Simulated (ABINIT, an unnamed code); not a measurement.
# A GW chain in ABINIT: MgS (F-43m), part 3 of 3

How does a plane-wave GW calculation on MgS (F-43m) run from the first input to the gap?

ABINIT 10.8.3.22 (patched build); LDA and many-body steps on it, plane waves. Known limits of the many-body steps: not at the basis limit; coarse k mesh.

So far. Step 4 (Empty states on the mesh, 4×4×4 mesh, 89 bands): On this mesh the gap is 3.165 eV. Step 5 (Screening, 4×4×4 mesh, 81 bands, screening to 176.9 eV): Local fields lower ε∞ by 15 %. On a Γ-centred mesh this coarse the value itself is usually too large, while a short band sum pulls it down.

## (6) Self-energy, 4×4×4 mesh, 81 bands, screening to 176.9 eV

The self-energy is evaluated for the states that the input lists, and the levels follow from it, in one-shot runs by the linearised quasiparticle equation.

This step: G0W0 on LDA, plane waves, norm-conserving pseudopotentials.

File run.abi:

```
acell 3*1.0 Angstrom
rprim 
  -0.000000000000 2.833120046800 2.833120046800
  2.833120046800 -0.000000000000 2.833120046800
  2.833120046800 2.833120046800 -0.000000000000
ntypat 2
znucl 12 16
natom 2
typat 1 2
xred 
  0.000000000000 0.000000000000 0.000000000000
  0.750000000000 0.750000000000 0.750000000000
pp_dirpath "pseudos"
pseudos "Mg.upf, S.upf"
ecut 38
ngkpt 4 4 4
nshiftk 1
shiftk 0 0 0
kptopt 1
chksymbreak 0
istwfk *1
occopt 1
irdwfk 1
optdriver 4
nband 81
gwcalctyp 0
ecutsigx 38
symsigma 1
nkptgw 1
kptgw 
  0.0000000000 0.0000000000 0.0000000000
bdgw 
  6 12
ecuteps 6.5
irdscr 1
ppmodel 1
indata_prefix "in"
outdata_prefix "out"
tmpdata_prefix "tmp"
```

Run with:

```
abinit run.abi > log
```

Numbers of over 12 decimals in the logs are rounded to 6 here.

The log of the run:

```text
.Version 10.8.3.22 of ABINIT. v10.8.2 released Aug 2026.

 Symmetries : space group F-4 3 m (#216); Bravais cF (face-center cubic)
[... echo of the input left out ...]
== DATASET  1 ==================================================================
-   mpi_nproc: 1, omp_nthreads: -1 (-1 if OMP is not activated)

--- !DatasetInfo
iteration_state: {dtset: 1, }
dimensions: {natom: 2, nkpt: 8, mband: 81, nsppol: 1, nspinor: 1, nspden: 1, mpw: 3479, }
cutoff_energies: {ecut:  38.0, pawecutdg:  -1.0, }
electrons: {nelect:   1.60000000E+01, charge:   0.00000000E+00, occopt:   1.00000000E+00, tsmear:   1.00000000E-02, }

 SIGMA: Calculation of the GW corrections

 Based on a program developped by R.W. Godby, V. Olevano, G. Onida, and L. Reining.
 Incorporated in ABINIT by V. Olevano, G.-M. Rignanese, and M. Torrent.
.Using double precision arithmetic ; gwpc =  8

[... cell and pseudopotentials left out ...]
--------------------------------------------------------------------------------

 ==== K-mesh for the wavefunctions ====
 Number of points in the irreducible wedge :     8
[... list of points left out ...]
 Together with 24 symmetry operations and time-reversal symmetry
 yields    64 points in the full Brillouin Zone.

 ==== Q-mesh for screening function ====
 Number of points in the irreducible wedge :     8
[... list of points left out ...]
 Together with 24 symmetry operations and time-reversal symmetry
 yields    64 points in the full Brillouin Zone.

 vcoul_init : cutoff-mode = AUXILIARY_FUNCTION
 q-points for optical limit:   1
     1)      0.000010    0.000020    0.000030
 setmesh: FFT mesh size selected  =    45x   45x   45
          total number of points  =        91125

 Number of electrons calculated from density =   16.0000; Expected =   16.0000
 average of density, n =  0.052131
 r_s =    1.6606
 omega_plasma =   22.0244 [eV]

 === KS Band Gaps ===
  >>>> For spin  1
   Minimum direct gap =   3.1654 [eV], located at k-point      :   0.0000  0.0000  0.0000
   Fundamental gap    =   3.1654 [eV], Top of valence bands at :   0.0000  0.0000  0.0000
                                       Bottom of conduction at :   0.0000  0.0000  0.0000
 SIGMA fundamental parameters:
 PLASMON POLE MODEL  1
 number of plane-waves for SigmaX                 3479
 number of plane-waves for SigmaC and W            259
 number of plane-waves for wavefunctions          3479
 number of bands                                    81
 number of independent spin polarizations            1
 number of spinorial components                      1
 number of k-points in IBZ                           8
 number of q-points in IBZ                           8
 number of symmetry operations                      24
 number of k-points in BZ                           64
 number of q-points in BZ                           64
 number of frequencies for dSigma/dE                 9
 frequency step for dSigma/dE [eV]                0.25
 number of omega for Sigma on real axis              0
 max omega for Sigma on real axis  [eV]           0.00
 zcut for avoiding poles [eV]                     0.10

 EPSILON^-1 parameters (SCR file):
 dimension of the eps^-1 matrix on file            259
 dimension of the eps^-1 matrix used               259
 number of plane-waves for wavefunctions          3479
 number of bands                                    81
 number of q-points in IBZ                           8
 number of frequencies                               2
 number of real frequencies                          1
 number of imag frequencies                          1

 matrix elements of self-energy operator (all in [eV])

 Perturbative Calculation

--- !SelfEnergy_ee
iteration_state: {dtset: 1, }
kpoint     : [   0.000,    0.000,    0.000, ]
spin       : 1
KS_gap     :    3.165
QP_gap     :    5.002
Delta_QP_KS:    1.837
data: !SigmaeeData |
     Band     E0 <VxcDFT>   SigX SigC(E0)      Z dSigC/dE  Sig(E)    E-E0       E
        6   1.305 -12.870 -16.221   1.874   0.778  -0.285 -14.019  -1.149   0.156
        7   1.305 -12.870 -16.221   1.874   0.778  -0.285 -14.019  -1.149   0.156
        8   1.305 -12.870 -16.221   1.874   0.778  -0.285 -14.019  -1.149   0.156
        9   4.470  -9.360  -5.069  -3.447   0.816  -0.226  -8.672   0.688   5.158
       10   9.041 -10.175  -4.841  -3.900   0.808  -0.237  -9.016   1.158  10.200
       11   9.041 -10.175  -4.841  -3.900   0.808  -0.237  -9.016   1.158  10.200
       12   9.041 -10.175  -4.841  -3.900   0.808  -0.237  -9.016   1.158  10.200

== END DATASET(S) ==============================================================
================================================================================

 -outvars: echo values of variables after computation  --------
           etotal      0.0000000000E+00
            nband          81
             nkpt           8
          spgroup         216
 [... the other variables as echoed above ...]

 Calculation completed.
```

Numbers from this step:

```
G0W0 gap on the points computed              : 5.002 eV
starting gap on the mesh                     : 3.165 eV
k of the valence top                         : 0, 0, 0
k of the conduction bottom                   : 0, 0, 0
Z at the valence top                         : 0.778
Z at the conduction bottom                   : 0.816
least direct G0W0 gap on the computed points : 5.002 eV
```

The gap on the mesh goes from 3.17 eV to 5.00 eV, a correction of +1.84 eV.

Limits: finite bands, cutoff and mesh; coarse k mesh. v1 is the top filled band, c1 the lowest empty one. The levels before and after the correction (eV, zero at the valence-band top of each column):

|  | conduction bottom | valence top |
| --- | --- | --- |
| Kohn-Sham | 3.17 | 0.00 |
| G0W0 | 5.00 | 0.00 |

|  | level | energy (eV) |
| --- | --- | --- |
| Kohn-Sham | Γ v3-v1 | 0.000 |
| Kohn-Sham | Γ c1 | 3.165 |
| Kohn-Sham | Γ c2-c4 | 7.736 |
| G0W0 | Γ v3-v1 | 0.000 |
| G0W0 | Γ c1 | 5.002 |
| G0W0 | Γ c2-c4 | 10.044 |

## (8) Outcome

```json
{"LDA gap": "3.17 eV, direct", "G0W0 gap on the mesh": "5.00 eV", "GW settings": "4×4×4 mesh, 81 bands, screening to 176.9 eV, Godby-Needs plasmon pole", "known limits": "not at the basis limit; coarse k mesh"}
```

What this shows: G0W0 moves the gap on the mesh from 3.17 eV to 5.00 eV (+1.84 eV), with Z of 0.78 and 0.82 at the edges. Local fields lower the RPA ε∞ on this mesh from 5.15 to 4.38; a Γ-centred mesh this coarse tends to raise both, most where the direct gap is narrow, while a short band sum lowers them. Only 1 of the mesh's irreducible points was corrected, so a valley elsewhere could overtake. Bands and cutoff are finite, so the gap is not at the basis limit. The miss can reach some tenths of an eV and take either sign; the mesh is an error of its own. In the G0W0 run levels were corrected at 1 k point alone, so a gap called «on the mesh» is the least over those, and an edge elsewhere would be missed. The 4×4×4 mesh is coarse for this cell, which bears on the long-range parts of exchange and screening.

[Paths, hosts, dates, memory and timing lines, banners, echoed tables and standing remarks are left out of the program output.]

[Logs are printed without paths, hosts, clocks, repeated set-up lines and the standing remarks that a program may print on its own settings, such as how far it seeks lower states.]

[Runs of the session that timed out or met a known fault of the program may be left out.]

[Hosts, paths, dates, database ids (printed as entryN), source tags and the programs' standing remarks are cut or masked in the printed files.]

[G0W0 gaps are taken among the corrected bands and points alone; a level outside them can change the order at an edge.]

[Where the unnamed code stands beside ABINIT at settings called matched, ABINIT's density can come from a denser mesh and the files from another edition; pairs whose starting gaps differed by over 0.03 eV were left out, so agreement reads better than it is.]
